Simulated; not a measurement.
**What other settings do to the phonons of CoH (Fm-3m)**

Wanted: the effect of changed and faulty phonon settings on CoH (Fm-3m).

Method: DFT PBEsol, scalar-relativistic, plane waves, norm-conserving pseudopotentials.

## (1) Set-up

Symmetry: Fm-3m, No. 225, cubic system. Conventional cell: a = 3.650 Å, b = 3.650 Å, c = 3.650 Å, α = 90.00°, β = 90.00°, γ = 90.00°. Nearest to Co lie 6 H at 1.82 Å. Nearest to H lie 6 Co at 1.82 Å. Farther neighbours are not listed.

## (2) Zone-centre response

The cell comes from relaxations at this level that are not shown. The zone centre is the only wavevector solved here; it holds the modes that light can see, as far as symmetry allows. No field response is asked, since the mesh shows no gap.

The input, input.yaml:

```yaml
crystal:
  lattice:
    - [0.0, 1.8247842591, 1.8247842591]
    - [1.8247842591, 0.0, 1.8247842591]
    - [1.8247842591, 1.8247842591, 0.0]
  atoms:
    - { symbol: Co, position: [0.0, 0.0, 0.0], spin: 1.24 }
    - { symbol: H, position: [0.5, 0.5, 0.5] }
kpoints:
  mp_grid: { grid: [20, 20, 20] }
hamiltonian:
  xc: pbesol
  pseudopotentials: { kind: nc }
scf:
  occupations: { method: gaussian, width: 0.15 }
output:
  eigenvalues: true
  populations: true
magnetization:
  spin_polarized: true
phonons:
  method: dfpt
```

Started as:

```
$ dft run input.yaml --threads 4 --pin off --max-ram 7168MiB --backend cpu --events-out ev --progress --plain --runs-dir out
```

Numbers of over 12 decimals in the logs are rounded to 6 here.

Output:

```text
Engine: dft, aarch64-unknown-linux-gnu
Pseudopotentials: kind: nc
Pseudopotential: Co, nc, valence charge 17, recommended cutoff 1306.14654 eV (normal), Co.nc.paw (PseudoDojo's, or run here from an input of PseudoDojo's: the run reads no file of this project's for it)
Pseudopotential: H, nc, valence charge 1, recommended cutoff 979.609905 eV (normal), H.nc.paw (PseudoDojo's, or run here from an input of PseudoDojo's: the run reads no file of this project's for it)
Functional definition: PBEsol
  exchange = pbesol_x
  correlation = pbesol_c
Crystal: 2 atoms, lattice volume = 12.152 Å³
Basis set: ecut = 1306.14654 eV, 1291 PW (Γ), exchange–correlation on 64×64×64 points (8 copies of the dense FFT grid, shifted against one another)
Bands: 14, of which v1, the nominal top of the filled ones, is band 9 counted from 1 (8 counted from 0)
Symmetry: 48 space group operations
Space group: Fm-3m (ITA 225), of the structure as read, at distance tolerance 2.3e-5 Å
Magnetic group: BNS 225.116 (UNI 1618), of the structure as read, at distance tolerance 2.3e-5 Å
k-points: 256 of 8000
Non-local potential: Co, projectors of the file, l = 0: 2, l = 1: 2, l = 2: 2
Non-local potential: H, projectors of the file, l = 0: 2, l = 1: 1
Initial density: superposition of atomic densities (chi_scale 0.1, normalization cell)
Starting moments: Σ|m| = 1.24 μB on 1 of 2 sites
Initial wavefunctions: pseudopotential atomic-orbital guess
Functional: x = pbesol(κ = 0.804, μ = 0.123457), c = pbesol(β = 0.046)
SCF 1 converged in 9 iterations: F = -4174.447546 eV  dr2 = 5.59e-10
a single point of the input's cell can leave the moments in the input for a lower state (scf.lower_state_search): this run first made a single point of its cell. This run's own SCFs start from the density of the state that the single point found, with the moments in the input. The single point stayed on the moments in the input.
k-points: 641 of 8000 (irreducible under 8 space group operations, time reversal used)
Initial density: read from a saved state, or passed on in memory by an earlier SCF of this step, an earlier step, the calling program or the single point that the run made first
Stability of the state it starts from, as read at its close in the collinear treatment: not read negative (Ritz values of 1 − χ₀K, real part plus size of imaginary part, from 0.49 to 0.87, by its mixing steps under the symmetry group of the SCF that read it); its run was given moments
Starting moments: Σ|m| = 1.24 μB on 1 of 2 sites; this step starts from the density that it was given
iter 1 solved again at ethr=3.72e-9 eV; its pass at ethr=3.10e-3 eV (dr2=6.69e-7 eV) is discarded
SCF iter   1: F=—  HF=-4174.447546 eV  |F-HF|=—  |Δ(HF+E_count)|=         —  Δρ=2.73e-6 (↑2.73e-6 ↓2.45e-6)  dr2=7.21e-10  dr2_m=5.89e-11  M=1.136 μB ∫|m|=1.254 μB  β_m=0.30  ethr=3.72e-9  ⟨swp⟩=4.3  Hψ=163538  notcnv=0
preconditioner: auto → none  [metal: Δε(μ)=0.006 eV  Ē_g=14.106 eV  σ=0.150 eV  W_gap=0.02  n_scr=0 (ndim 8)  ℏωp=33.7 eV  f_vac=0.000  D(μ)=1.23/eV (n_scr^D=14)]
SCF iter   2: F=—  HF=-4174.447546 eV  |F-HF|=—  |Δ(HF+E_count)|=   3.10e-9  Δρ=1.21e-6 (↑8.70e-7 ↓1.21e-6)  dr2=9.41e-11  dr2_m=3.86e-11  M=1.136 μB ∫|m|=1.254 μB  β_m=0.37  ethr=4.00e-12  ⟨swp⟩=2.9  Hψ=33780  notcnv=0
SCF iter   3: F=—  HF=-4174.447546 eV  |F-HF|=—  |Δ(HF+E_count)|=  1.73e-11  Δρ=6.26e-7 (↑6.26e-7 ↓5.84e-7)  dr2=1.98e-11  dr2_m=2.16e-11  M=1.136 μB ∫|m|=1.254 μB  β_m=0.43  ethr=1.00e-12  ⟨swp⟩=1.0  Hψ=17957  notcnv=0
SCF iter   4: F=-4174.447546 eV  HF=-4174.447546 eV  |F-HF|=0.00e0  |Δ(HF+E_count)|=  2.73e-12  Δρ=3.52e-7 (↑2.48e-7 ↓3.52e-7)  dr2=8.06e-13  dr2_m=9.84e-12  M=1.136 μB ∫|m|=1.254 μB  ethr=1.00e-12  ⟨swp⟩=6.5  Hψ=84209  notcnv=0
SCF 2 converged in 4 iterations: F = -4174.447546 eV  dr2 = 8.06e-13
DFPT response loops at Γ: preconditioner auto → Kerker (q_TF=auto, 2.913 Å⁻¹) (partly filled bands, converged f_vac=0.000); β = 1.00, the filter's whole step (`scf.mixing.beta` (0.30) is not read by the response loops under this deck's `scf.mixing.preconditioner`; to damp them name `kerker` or `kerker_dos`, under which they read `scf.mixing.beta`, and type it under 1.00, their step now; both keys bind the ground state too); Broyden in place of MSR1
SCF converged after 4 iterations
Magnetization: 1.1361 μB (9.5681 up, 8.4319 down)
Absolute magnetization: 1.2538 μB (∫|ρ↑−ρ↓|)
Spin contamination: 0.0127 ħ² per cell (⟨S²⟩ above its minimum at these occupations)
Per-site moments (μB) at R_I (Å): [(1.123589, 0.752724), (-0.020195, 0.752724)]
Free energy (F): -4174.447546 eV
Harris-Foulkes:  -4174.447546 eV  (|F-HF|=0.00e0)
Internal energy: -4174.433763 eV  (E = F + TS)
E sigma→0 (E₀):  -4174.440654 eV
Entropy (-TS):   -0.013783 eV (-6.891 meV/atom)
Fermi energy:    18.706872 eV
--- Per-component energies (eV) ---
  E_band       = -236.594607
  E_kinetic    = 1863.346253
  E_local      = -3112.151374  (includes V_loc(G=0)·N_el)
  E_nonlocal   = -519.979335
  E_hartree    = 1058.565574
  E_xc         = -768.083457
  E_vxc        = -584.941252  (∫ρ·V_xc dr)
  E_ewald      = -2696.131424
  E_smearing   = -0.013783  (= −TS)
  E_closure    = 0.000000  (closes the sum)
  Σ components = -4174.447546   (vs F -4174.447546, Δ=0.00e0)
--- Band table (eV; the first three rows and the last of 1282) ---
  k-point 0 ↑: bands = [... 5 lower, 15.9728, 15.9728, 15.9728, 17.0979, 17.0979, 34.0208, 39.3605, 40.0717, ... 1 higher]
  k-point 1 ↑: bands = [... 5 lower, 15.9423, 15.9951, 15.9951, 17.0837, 17.0837, 33.5164, 39.0226, 40.0224, ... 1 higher]
  k-point 2 ↑: bands = [... 5 lower, 15.8528, 16.0542, 16.0542, 17.0497, 17.0497, 32.2807, 38.0122, 39.8982, ... 1 higher]
  k-point 640 ↓: bands = [... 5 lower, 16.0392, 16.0392, 17.8664, 19.4726, 22.9246, 24.7210, 24.7210, 27.4511, ... 1 higher]
--- Phonons (Γ-DFPT): 2 representative perturbations + reference, on 641 of 8000 k-points (Σ response iterations 6) ---
  k mesh reduced under 8 symmetry operations, with k and −k counted as one. Each operation leaves every solved perturbation unchanged. A smaller set is not used because it would not reduce the number of displacements times k-points to solve
  ASR residual: 9.585e-6 → 0.000e0 eV/Å²; symmetrization residual: 1.755e-7 eV/Å²
  ASR residual per site (eV/Å²): 9.58e-6 6.39e-6
  Γ frequencies (cm⁻¹): 0.00 0.00 0.00 748.47 748.47 748.47
  non-analytic LO–TO correction: not included (Born effective charges unavailable; polar crystals: no LO–TO splitting at Γ)
--- Löwdin populations: 2 sites ---
  site symbol       q [e]    m [muB]
     0     Co     16.5943     1.1823
     1      H      1.2092    -0.0069
  spilling = 0.010915 (of n_electrons = 18.000000)
```

Elapsed: 48 s, on 4 threads of Arm Neoverse V2, shared host; peak memory 1.9 GiB.

In the SCF lines HF is the Harris–Foulkes energy and dr2 the Hartree energy of the density residual, in eV; the loop may stop once dr2 is under the threshold and the program's other checks hold. Hψ counts applications of the Hamiltonian.

This step gave:

* magnetization: 1.136 μB
* absolute magnetization: 1.254 μB
* site moments: 1.124, -0.02020 μB
* volume per atom: 6.076 Å³
* gap on the k-mesh: 0 eV
* sum-rule residual before enforcement: 9.58e-6 eV/Å²
* point group: m-3m
* highest optical mode at the zone centre (no LO-TO term): 748.5 cm⁻¹
* lowest optical zone-centre mode: 748.5 cm⁻¹

Patterns of degenerate modes are one choice out of their space. Modes at Γ, with each element's share of the kinetic energy:

| mode | frequency (cm⁻¹) | symmetry | Co % | H % |
| --- | --- | --- | --- | --- |
| 1 | 0.0 | acoustic | 98 | 2 |
| 2 | 0.0 | acoustic | 98 | 2 |
| 3 | 0.0 | acoustic | 98 | 2 |
| 4 | 748.5 | T1u | 2 | 98 |
| 5 | 748.5 | T1u | 2 | 98 |
| 6 | 748.5 | T1u | 2 | 98 |

Displacements in mode 4 (748.5 cm⁻¹), the largest set to 1:
```
Co1  0.00  0.00 -0.02
H2   0.00  0.01  1.00
```

Before it was imposed, the acoustic sum rule was missed by 9.6e-6 eV/Å². Small misses are needed for a sound result but don't prove that mesh and cutoff are converged. The lowest optical mode is real, 748 cm⁻¹.

## (3) Test: field response on

The change under test: field response on. The response to a static field needs a gap. Against the base run the input also has a cap on SCF iterations.

input.yaml, as its differences from that of step 2:

```diff
@@ -15,2 +15,3 @@
   occupations: { method: gaussian, width: 0.15 }
+  max_iter: 70
 output:
@@ -22 +23,3 @@
   method: dfpt
+  dielectric: true
+  rigid_motions: translations
```

Output:

```text
Engine: dft, aarch64-unknown-linux-gnu
Pseudopotentials: kind: nc
Pseudopotential: Co, nc, valence charge 17, recommended cutoff 1306.14654 eV (normal), Co.nc.paw (PseudoDojo's, or run here from an input of PseudoDojo's: the run reads no file of this project's for it)
Pseudopotential: H, nc, valence charge 1, recommended cutoff 979.609905 eV (normal), H.nc.paw (PseudoDojo's, or run here from an input of PseudoDojo's: the run reads no file of this project's for it)
Functional definition: PBEsol
  exchange = pbesol_x
  correlation = pbesol_c
Crystal: 2 atoms, lattice volume = 12.152 Å³
Basis set: ecut = 1306.14654 eV, 1291 PW (Γ), exchange–correlation on 64×64×64 points (8 copies of the dense FFT grid, shifted against one another)
Bands: 14, of which v1, the nominal top of the filled ones, is band 9 counted from 1 (8 counted from 0)
Symmetry: 48 space group operations
Space group: Fm-3m (ITA 225), of the structure as read, at distance tolerance 2.3e-5 Å
Magnetic group: BNS 225.116 (UNI 1618), of the structure as read, at distance tolerance 2.3e-5 Å
k-points: 256 of 8000
Non-local potential: Co, projectors of the file, l = 0: 2, l = 1: 2, l = 2: 2
Non-local potential: H, projectors of the file, l = 0: 2, l = 1: 1
Initial density: superposition of atomic densities (chi_scale 0.1, normalization cell)
Starting moments: Σ|m| = 1.24 μB on 1 of 2 sites
Initial wavefunctions: pseudopotential atomic-orbital guess
Functional: x = pbesol(κ = 0.804, μ = 0.123457), c = pbesol(β = 0.046)
SCF 1 converged in 9 iterations: F = -4174.447546 eV  dr2 = 5.59e-10
a single point of the input's cell can leave the moments in the input for a lower state (scf.lower_state_search): this run first made a single point of its cell. This run's own SCFs start from the density of the state that the single point found, with the moments in the input. The single point stayed on the moments in the input.
k-points: 641 of 8000 (irreducible under 8 space group operations, time reversal used)
[...]
Stability of the state it starts from, as read at its close in the collinear treatment: not read negative (Ritz values of 1 − χ₀K, real part plus size of imaginary part, from 0.49 to 0.87, by its mixing steps under the symmetry group of the SCF that read it); its run was given moments
Starting moments: Σ|m| = 1.24 μB on 1 of 2 sites; this step starts from the density that it was given
[...]
SCF 2 converged in 2 iterations: F = -4174.447546 eV  dr2 = 9.45e-11
Step failed. What follows is not a result of the run: it is the report of the last solve that finished, which converged after 2 SCF iterations.
Magnetization: 1.1361 μB (9.5681 up, 8.4319 down)
Absolute magnetization: 1.2538 μB (∫|ρ↑−ρ↓|)
Spin contamination: 0.0127 ħ² per cell (⟨S²⟩ above its minimum at these occupations)
Per-site moments (μB) at R_I (Å): [(1.123591, 0.752724), (-0.020195, 0.752724)]
Free energy (F): -4174.447546 eV
Harris-Foulkes:  -4174.447546 eV  (|F-HF|=4.09e-11)
Internal energy: -4174.433763 eV  (E = F + TS)
E sigma→0 (E₀):  -4174.440654 eV
Entropy (-TS):   -0.013783 eV (-6.891 meV/atom)
Fermi energy:    18.706870 eV
--- Per-component energies (eV) ---
  E_band       = -236.594607
  E_kinetic    = 1863.346208
  E_local      = -3112.151360  (includes V_loc(G=0)·N_el)
  E_nonlocal   = -519.979327
  E_hartree    = 1058.565592
  E_xc         = -768.083452
  E_vxc        = -584.941250  (∫ρ·V_xc dr)
  E_ewald      = -2696.131424
  E_smearing   = -0.013783  (= −TS)
  E_closure    = 0.000000  (closes the sum)
  Σ components = -4174.447546   (vs F -4174.447546, Δ=0.00e0)
--- Band table (eV; the first three rows and the last of 1282) ---
  k-point 0 ↑: bands = [... 5 lower, 15.9728, 15.9728, 15.9728, 17.0979, 17.0979, 34.0209, 39.3605, 40.0717, ... 1 higher]
  k-point 1 ↑: bands = [... 5 lower, 15.9423, 15.9951, 15.9951, 17.0837, 17.0837, 33.5164, 39.0226, 40.0224, ... 1 higher]
  k-point 2 ↑: bands = [... 5 lower, 15.8528, 16.0542, 16.0542, 17.0497, 17.0497, 32.2807, 38.0122, 39.8982, ... 1 higher]
  k-point 640 ↓: bands = [... 5 lower, 16.0392, 16.0392, 17.8664, 19.4726, 22.9246, 24.7210, 24.7210, 27.4511, ... 1 higher]
End of that report.
Error: Γ-DFPT ε∞ and Z* are undefined for a ground state with partly filled bands, as here, since free carriers in a crystal screen a static homogeneous field. In a gapped crystal the cause is smearing tails, as with the default Fermi–Dirac width of 0.1 eV at gaps under some 2 eV. If the crystal has a gap, set `scf.occupations.method: fixed`, or, in a phonon run without `phonons.dynamical_quadrupoles`, leave `phonons [...]
```

Wall time 14 s (4 threads); peak memory 0.88 GiB.

The run ended with an error after its SCF cycle had converged; no result of it is taken.

The fault put into the input: a field response asked of a metal.

## (4) Test: symmetry off

The change under test: symmetry off. The result should not change, only the cost.

input.yaml, the sections that differ from step 3:

```yaml
crystal:
  lattice:
    - [0.0, 1.8247842591, 1.8247842591]
    - [1.8247842591, 0.0, 1.8247842591]
    - [1.8247842591, 1.8247842591, 0.0]
  atoms:
    - { symbol: Co, position: [0.0, 0.0, 0.0], spin: 1.24 }
    - { symbol: H, position: [0.5, 0.5, 0.5] }
  symmetry: { detect: false }
scf:
  occupations: { method: gaussian, width: 0.15 }
phonons:
  method: dfpt
# kpoints, hamiltonian, output, magnetization: as in step 3
```

Output:

```text
Engine: dft, aarch64-unknown-linux-gnu
Pseudopotentials: kind: nc
Pseudopotential: Co, nc, valence charge 17, recommended cutoff 1306.14654 eV (normal), Co.nc.paw (PseudoDojo's, or run here from an input of PseudoDojo's: the run reads no file of this project's for it)
Pseudopotential: H, nc, valence charge 1, recommended cutoff 979.609905 eV (normal), H.nc.paw (PseudoDojo's, or run here from an input of PseudoDojo's: the run reads no file of this project's for it)
Functional definition: PBEsol
  exchange = pbesol_x
  correlation = pbesol_c
Crystal: 2 atoms, lattice volume = 12.152 Å³
Basis set: ecut = 1306.14654 eV, 1291 PW (Γ), exchange–correlation on 64×64×64 points (8 copies of the dense FFT grid, shifted against one another)
Bands: 14, of which v1, the nominal top of the filled ones, is band 9 counted from 1 (8 counted from 0)
Symmetry: 1 space group operations
k-points: 4004 of 8000 (time reversal used)
Non-local potential: Co, projectors of the file, l = 0: 2, l = 1: 2, l = 2: 2
Non-local potential: H, projectors of the file, l = 0: 2, l = 1: 1
Initial density: superposition of atomic densities (chi_scale 0.1, normalization cell)
Starting moments: Σ|m| = 1.24 μB on 1 of 2 sites
Initial wavefunctions: pseudopotential atomic-orbital guess
Functional: x = pbesol(κ = 0.804, μ = 0.123457), c = pbesol(β = 0.046)
SCF 1 converged in 9 iterations: F = -4174.447546 eV  dr2 = 8.27e-10
a single point of the input's cell can leave the moments in the input for a lower state (scf.lower_state_search): this run first made a single point of its cell. This run's own SCFs start from the density of the state that the single point found, with the moments in the input. The single point stayed on the moments in the input.
[...]
Stability of the state it starts from, as read at its close in the collinear treatment: not read negative (Ritz values of 1 − χ₀K, real part plus size of imaginary part, from 0.49 to 0.86, by its mixing steps under no symmetry); its run was given moments
Starting moments: Σ|m| = 1.24 μB on 1 of 2 sites; this step starts from the density that it was given
[...]
SCF 2 converged in 5 iterations: F = -4174.447546 eV  dr2 = 4.75e-12
DFPT response loops at Γ: preconditioner auto → Kerker (q_TF=auto, 2.913 Å⁻¹) (partly filled bands, converged f_vac=0.000); β = 1.00, the filter's whole step (`scf.mixing.beta` (0.30) is not read by the response loops under this deck's `scf.mixing.preconditioner`; to damp them name `kerker` or `kerker_dos`, under which they read `scf.mixing.beta`, and type it under 1.00, their step now; both keys bind the ground state too); Broyden in place of MSR1
the response loops of the zone centre start from zero, take more passes and end by a threshold: the memory limit or budget leaves too little room for the subspace of the ground state's own states beside the solves, or none could be made (phonons.method)
```

Run time: 9.4 min. Hardware: 4 threads; peak memory 6 GiB.

The run was cut off at the time limit after its SCF cycle had converged; no result of it is taken.

The program's message: “Warning: RAYON_NUM_THREADS=4 ignore”

(Part 1 of 2 ends here.)

[Logs are printed without paths, hosts, clocks, repeated set-up lines and the standing remarks that a program may print on its own settings, such as how far it seeks lower states.]

[Hosts, paths, dates, database ids (printed as entryN), source tags and the programs' standing remarks are cut or masked in the printed files.]
